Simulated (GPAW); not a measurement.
# A 9-layer slab of Au(110): simulated STM images, part 2 of 2

Wanted: filled- and empty-state images of a 9-layer slab of Au(110), with its work function.

GPAW 26.7.0; GPAW, PAW setups; slab in vacuum, relaxation (the session's first sound run).

So far, upper work function (eV): step 2 (relaxing the atoms) 4.97.

## (3) The slab's potential (continued)

Local density of states summed over the bias window over a1 and a2. Sample bias 0.5 V, constant height 3.0 Å over the top atom.

Ten even steps from '_' (3.82 × 1e-5 arbitrary) to '@' (9.53 × 1e-5 arbitrary):
```
@@@@%%##**==--::..______..::--==**##%%@@
@@@@%%##**==--::..______..::--==**##%%@@
@@%%%%##++==--::..______..::--==++##%%%%
%%%%##**++==::..__________..::==++**##%%
######**++--::..__________..::--++**####
####**++==--::..__________..::--==++**##
####**++==--::..__________..::--==++**##
####**++==--::..__________..::--==++**##
######**++--::..__________..::--++**####
%%%%##**++==::..__________..::==++**##%%
@@%%%%##++==--::..______..::--==++##%%%%
@@@@%%##**==--::..______..::--==**##%%@@
@@@@%%##**==--::..______..::--==**##%%@@
@@@@%%##**++--::..______..::--++**##%%@@
```
Columns: a1 from 0 to 0.95; rows upwards: a2 from 0 to 0.929.

Force by atom:

| atom | x (eV/Å) | y (eV/Å) | z (eV/Å) | size |
| --- | --- | --- | --- | --- |
| Au1 | 0.000 | 0.000 | -0.160 | 0.160 |
| Au2 | 0.000 | 0.000 | -0.699 | 0.699 |
| Au3 | 0.000 | 0.000 | 0.272 | 0.272 |
| Au4 | 0.000 | 0.000 | 0.572 | 0.572 |
| Au5 | 0.000 | 0.000 | -0.002 | 0.002 |
| Au6 | 0.000 | 0.000 | 0.007 | 0.007 |
| Au7 | 0.000 | 0.000 | 0.005 | 0.005 |
| Au8 | 0.000 | 0.000 | 0.017 | 0.017 |
| Au9 | 0.000 | 0.000 | -0.013 | 0.013 |

The potential is flat to 2.9e-4 eV/Å where it is read, so the vacuum is wide enough.

## (4) A changed run

One more run, with changed settings.

Contents of run.py:

```python
import json
import numpy as np
from ase import Atoms
from gpaw import GPAW, PW

slab = Atoms(
    ['Au', 'Au', 'Au', 'Au', 'Au', 'Au', 'Au', 'Au', 'Au'],
    positions=[
        [0.00000, 0.00000, 7.00000],
        [2.04000, 1.44250, 8.44250],
        [0.00000, 0.00000, 9.88500],
        [2.04000, 1.44250, 11.32749],
        [0.00000, 0.00000, 12.88880],
        [2.04000, 1.44250, 14.40867],
        [0.00000, -0.00000, 15.92390],
        [2.04000, 1.44250, 17.51630],
        [0.00000, 0.00000, 18.91137]],
    cell=[[4.08, 0.0, 0.0], [0.0, 2.885, 0.0], [0.0, 0.0, 25.53998]],
    pbc=[True, True, False])

slab.calc = GPAW(mode=PW(400), xc='PBE', kpts={'size': (8, 11, 1), 'gamma': True},
                 occupations={'name': 'fermi-dirac', 'width': 2.0}, nbands='160%',
                 convergence={'density': 1e-05}, maxiter=100,
                 poissonsolver={'dipolelayer': 'xy'},
                 symmetry={'tolerance': 1e-3}, txt='slab.txt')
result = {}
energy = slab.get_potential_energy()
fermi = slab.calc.get_fermi_level()
v = slab.calc.get_electrostatic_potential().mean((0, 1)) - fermi
n = slab.calc.get_pseudo_density().mean((0, 1))
L = slab.cell[2, 2]
z = np.arange(len(v)) * L / len(v)
low, high = slab.positions[:, 2].min(), slab.positions[:, 2].max()
below, above = np.interp([low - 4.8, high + 4.8], z, v)
slopes = [np.interp(x, z, np.gradient(v, z)) for x in (low - 4.8, high + 4.8)]
eps = np.array([[slab.calc.get_eigenvalues(k, s) for k in range(len(slab.calc.get_ibz_k_points()))]
                for s in range(slab.calc.get_number_of_spins())]) - fermi
top, bottom = eps[eps < 0].max(), eps[eps > 0].min()
dipole = slab.get_dipole_moment()[2]
print(f'energy {energy:.4f} eV, Fermi level {fermi:.4f} eV, dipole {dipole:.5f} e A')
print(f'potential 4.8 A off the faces, from the Fermi level: lower {below:.4f} eV, upper {above:.4f} eV')
print(f'slope of the potential there: lower {slopes[0]:.5f}, upper {slopes[1]:.5f} eV/A')
print(f'nearest levels on the mesh: {top:.4f} and {bottom:.4f} eV')
print('magnetic moment', round(slab.get_magnetic_moment(), 3))
result.update(energy=energy, fermi=fermi, dipole=dipole, below=below, above=above, slopes=slopes, edges=[top, bottom],
              z=z.tolist(), v=v.tolist(), n=n.tolist(), positions=slab.positions.tolist(),
              forces=slab.get_forces(apply_constraint=False).tolist(), moments=slab.get_magnetic_moments().tolist())
json.dump(result, open('result.json', 'w'))
```

Started as:

```sh
$ OMP_NUM_THREADS=1 OPENBLAS_NUM_THREADS=1 python run.py
```

Log:

```text
energy -23.7216 eV, Fermi level 2.3918 eV, dipole 0.01009 e A
potential 4.8 A off the faces, from the Fermi level: lower 7.7501 eV, upper 7.6699 eV
slope of the potential there: lower -0.29032, upper 0.25670 eV/A
nearest levels on the mesh: -0.0247 and 0.0526 eV
magnetic moment 0.0
```

Run time: 19 min. Hardware: 1 thread of Arm Neoverse V1, shared host; peak memory 0.45 GiB.

The run finished. A setting was moved off its sound value on purpose, so it serves as a test and not as the result.

The fault put into the input: a smearing of electronvolts (width = 2.0).

Side by side:

| quantity | this run | sound run | difference |
| --- | --- | --- | --- |
| dipole along the normal (e·Å) | 0.010090 | -0.0022324 | 0.0123 |

## (5) What came out

| Quantity | Value |
| --- | --- |
| work function, upper and lower face | 4.973 and 4.948 eV |
| dipole along the normal | -0.0022 e Å, near the numerical noise |
| corrugation at -0.5 V | 0.378 Å |
| corrugation at 0.5 V | 0.449 Å |

In words: The corrugation at constant current is largest at 0.5 V, where the tip height varies by 0.45 Å over the cell. Negative sample bias images filled states, positive bias empty ones. The measured value for this face is 5.16 eV (as compiled in "Anisotropic work function of elemental crystals", 2019, arxiv:1902.07811); the relaxed upper face lies 0.19 eV under it with PBE. Measured work functions scatter by a tenth of an eV or more between methods. The clean face reconstructs (W and Mo (100) only when cold), while this slab is an unreconstructed 1×1 cell, so the two are not the same surface. The images are of Tersoff-Hamann type: an s-wave tip, no tip-sample forces, heights closer than in a microscope. The small printed dipole stands for a step of 34 meV from the lower to the upper face, and the probes find 25 meV; values this small are near the numerical noise of both. The in-plane lattice was kept as typed, which isn't the functional's own and leaves some strain; spin-orbit coupling and temperature are left out.

[Logs are printed without paths, hosts, clocks, repeated set-up lines and the standing remarks that a program may print on its own settings, such as how far it seeks lower states.]

[Hosts, paths, dates, database ids (printed as entryN), source tags and the programs' standing remarks are cut or masked in the printed files.]
